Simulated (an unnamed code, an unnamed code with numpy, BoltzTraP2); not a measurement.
# Strain and the band edges of AgBr, part 2 of 2

Aim: how do the band edges of AgBr move and split under small strains? The cell was relaxed beforehand at this level; its volume lies 2.3 % over that of the starting entry.

unnamed code; DFT PBEsol+D3(BJ), scalar-relativistic, plane waves, PAW.

So far. Step 5 (Strained cell: uniform, -0.5 %): The pressure is 0.94 GPa.

The database entry behind the starting cell lists a pressure of 9.0 GPa, so it need not match the best structure at ambient conditions.

## 10. Strained cell: along z, +0.5 %

A stretch along z gives the potentials and stresses for that axis.

The cell differs from the one that the last finished run ended in (b 3.902 → 3.921 Å, c 5.523 → 5.550 Å).

File input.yaml:

```yaml
crystal:
  lattice:
    - [3.9483504683, 0.0, -0.086023913]
    - [0.0, 3.9214052361, 0.0]
    - [-0.8239959836, 0.0, 5.488448625]
  atoms:
    - { symbol: Ag, position: [0.1486847856, 0.25, 0.1912493743] }
    - { symbol: Ag, position: [0.8513152144, 0.75, 0.8087506257] }
    - { symbol: Br, position: [0.3153138483, 0.25, 0.723148496] }
    - { symbol: Br, position: [0.6846861517, 0.75, 0.276851504] }
kpoints:
  mp_grid: { grid: [8, 8, 6] }
hamiltonian:
  xc: pbesol
  dispersion: d3bj
scf:
  occupations: { method: gaussian, width: 0.01 }
  n_extra_bands: 7
output:
  forces: true
  stress: true
  eigenvalues: true
  eigenstates: { kpoints: [[0.0, 0.0, 0.0], [0.5, 0.0, 0.5]] }
  write_potential: true
  volumetric_format: npy
relax:
  adjacent_minimum: "off"
  f_tol: 0.002
  max_steps: 30
```

Started as:

```sh
> dft run input.yaml --threads 2 --pin off --max-ram 5120MiB --backend cpu --events-out ev --progress --plain --runs-dir out
```

Numbers of over 12 decimals in the logs are rounded to 6 here.

The log of the run:

```text
[...]
Crystal: 4 atoms, lattice volume = 84.700 Å³
Basis set: ecut = 420 eV, 1673 PW (Γ), exchange–correlation on 54×54×80 points (8 copies of the dense FFT grid, shifted against one another)
Bands: 33, of which v1, the nominal top of the filled ones, is band 26 counted from 1 (25 counted from 0)
Symmetry: 4 space group operations
[...]
--- Relaxed structure (4 steps of the walk, 4 accepted, 0 SCFs on fresh bases) ---
  F+E_penalty+E_count = -20519.86088769 eV   max|allowed force component| = 3.928e-4 eV/Å
  atoms:
    - { symbol: Ag, position: [0.150096, 0.250000, 0.191113] }
    - { symbol: Ag, position: [0.849904, 0.750000, 0.808887] }
    - { symbol: Br, position: [0.314253, 0.250000, 0.723405] }
    - { symbol: Br, position: [0.685747, 0.750000, 0.276595] }
[key lines of the parts left out:]
SCF converged after 4 iterations
Free energy (F): -20519.860888 eV
Fermi energy:    9.952400 eV
P = ⅓ Tr σ = -0.2847 GPa (-2.847 kbar)
```

It took 22 s on 2 threads of Intel Xeon Platinum 8488C (Sapphire Rapids), shared host; peak memory 0.57 GiB; 43 s of CPU time.

From the run's Fermi level; bands 1 to 26 are filled. Levels at the listed points:

```
 k1  k2   k3  band 24 (eV)  band 25 (eV)  band 26 (eV)  band 27 (eV)  band 28 (eV)  band 29 (eV)
  0   0    0        -2.107        -1.595        -1.554        0.2539         2.044         6.611
0.5   0  0.5       -0.6149       -0.4118       -0.2539         2.254         4.438         5.497
```

## 11. Strained cell: along z, -0.5 %

The same strain reversed: the difference of the two runs gives the linear term.

The cell differs from the one that the last finished run ended in (c 5.550 → 5.496 Å).

Changes to input.yaml since step 10:

```diff
@@ -2,5 +2,5 @@
   lattice:
-    - [3.9483504683, 0.0, -0.086023913]
+    - [3.9483504683, 0.0, -0.0851679537]
     - [0.0, 3.9214052361, 0.0]
-    - [-0.8239959836, 0.0, 5.488448625]
+    - [-0.8239959836, 0.0, 5.4338371959]
   atoms:
```

The log of the run:

```text
[...]
Crystal: 4 atoms, lattice volume = 83.857 Å³
Basis set: ecut = 420 eV, 1657 PW (Γ), exchange–correlation on 54×54×80 points (8 copies of the dense FFT grid, shifted against one another)
Bands: 33, of which v1, the nominal top of the filled ones, is band 26 counted from 1 (25 counted from 0)
Symmetry: 4 space group operations
[...]
--- Relaxed structure (4 steps of the walk, 4 accepted, 0 SCFs on fresh bases) ---
  F+E_penalty+E_count = -20519.86086923 eV   max|allowed force component| = 4.958e-4 eV/Å
  atoms:
    - { symbol: Ag, position: [0.147434, 0.25, 0.191308] }
    - { symbol: Ag, position: [0.852566, 0.75, 0.808692] }
    - { symbol: Br, position: [0.316118, 0.25, 0.722843] }
    - { symbol: Br, position: [0.683882, 0.75, 0.277157] }
[key lines of the parts left out:]
SCF converged after 5 iterations
Free energy (F): -20519.860869 eV
Fermi energy:    10.118240 eV
P = ⅓ Tr σ = 0.2972 GPa (2.972 kbar)
```

Elapsed: 23 s, on 2 threads; peak memory 0.57 GiB.

From the run's Fermi level; bands 1 to 26 are filled. Levels at the listed points:

```
 k1  k2   k3  band 24 (eV)  band 25 (eV)  band 26 (eV)  band 27 (eV)  band 28 (eV)  band 29 (eV)
  0   0    0        -2.095        -1.623        -1.555        0.2647         2.072         6.571
0.5   0  0.5       -0.5932       -0.4348       -0.2647         2.252         4.468         5.509
```

## 12. Deformation potentials

Levels of different cells share no zero. Differences between bands need none; single edges are taken against the potential at the nuclei and a deep semicore band.

This step: DFT PBEsol+D3(BJ), scalar-relativistic, plane waves, PAW (unnamed code with numpy post-processing).

This step gave:

```yaml
modulus_for_uniform_scaling_voigt: 59.9 GPa
conduction_volume_potential: -3.888 eV, from the deepest semicore band
valence_volume_potential: -3.712 eV, from the deepest semicore band
longitudinal_constants: 74.6, 72.3, 76.5 GPa, along x, y and z of the run's Cartesian frame, ions relaxed
effective_acoustic_potentials: 3.87, 4.15 eV, electrons and holes, as the scattering model takes them: the volume part, with a shear part where a uniaxial potential or b and d were obtained; below cubic symmetry the r.m.s. over the strain directions that were run, each counted once
volume_deformation_potential_of_the_gap: -0.176 eV, dE_gap/dlnV
```

Central differences at +-0.005; hydro per unit volume strain; mean over a degenerate set; potential at the nuclei: smooth potential under a Gaussian of 0.2 Å, mean over atoms; neither reference gives absolute potentials. Deformation, by row:

```
strain        band  point  kx (Å⁻¹)  ky (Å⁻¹)  kz (Å⁻¹)  dE/d(strain), from the electrostatic potential at the nuclei (eV)  the same from the deepest semicore band (eV)  lowest branch less the mean (eV)  highest branch less the mean (eV)
 hydro  conduction      Γ         0         0         0                                                             -3.683                                        -3.888                                 -                                  -
 hydro     valence      A    -0.786         0     0.457                                                             -3.507                                        -3.712                                 -                                  -
    xx  conduction      Γ         0         0         0                                                             -4.066                                        -4.086                                 -                                  -
    xx     valence      A    -0.786         0     0.457                                                             -5.116                                        -5.136                                 -                                  -
    yy  conduction      Γ         0         0         0                                                             -3.688                                        -4.046                                 -                                  -
    yy     valence      A    -0.786         0     0.457                                                             -4.501                                        -4.859                                 -                                  -
    zz  conduction      Γ         0         0         0                                                             -3.168                                        -3.459                                 -                                  -
    zz     valence      A    -0.786         0     0.457                                                                 -1                                        -1.291                                 -                                  -
```

One per cent more volume, by uniform scaling, moves the gap of 0.52 eV by -2 meV.

## 13. Summary of results

| Item | Value |
| --- | --- |
| modulus for uniform scaling (Voigt) | 59.9 GPa |
| conduction volume potential | -3.888 eV, from the deepest semicore band |
| valence volume potential | -3.712 eV, from the deepest semicore band |
| longitudinal constants | 74.6, 72.3, 76.5 GPa, along x, y and z of the run's Cartesian frame, ions relaxed |
| effective acoustic potentials | 3.87, 4.15 eV, electrons and holes, as the scattering model takes them: the volume part, with a shear part where a uniaxial potential or b and d were obtained; below cubic symmetry the r.m.s. over the strain directions that were run, each counted once |
| volume deformation potential of the gap | -0.176 eV, dE_gap/dlnV |

In words: The gap changes by -0.18 eV per unit of uniform volume strain; no pressure coefficient is given, since the simple scheme used here fails for monoclinic and triclinic cells, for very soft cells and where levels near the edge can cross. The gap hardly moves with uniform scaling of the cell. Differences between bands need no reference. Shifts of a single edge depend on the reference, and neither one used here is absolute. Spin–orbit coupling is left out, which can shift and split bands of the heavier elements.

[Launcher and loader lines and one remark on files are left out of these logs.]

[Logs are printed without paths, hosts, clocks, repeated set-up lines and the standing remarks that a program may print on its own settings, such as how far it seeks lower states.]

[Hosts, paths, dates, database ids (printed as entryN), source tags and the programs' standing remarks are cut or masked in the printed files.]
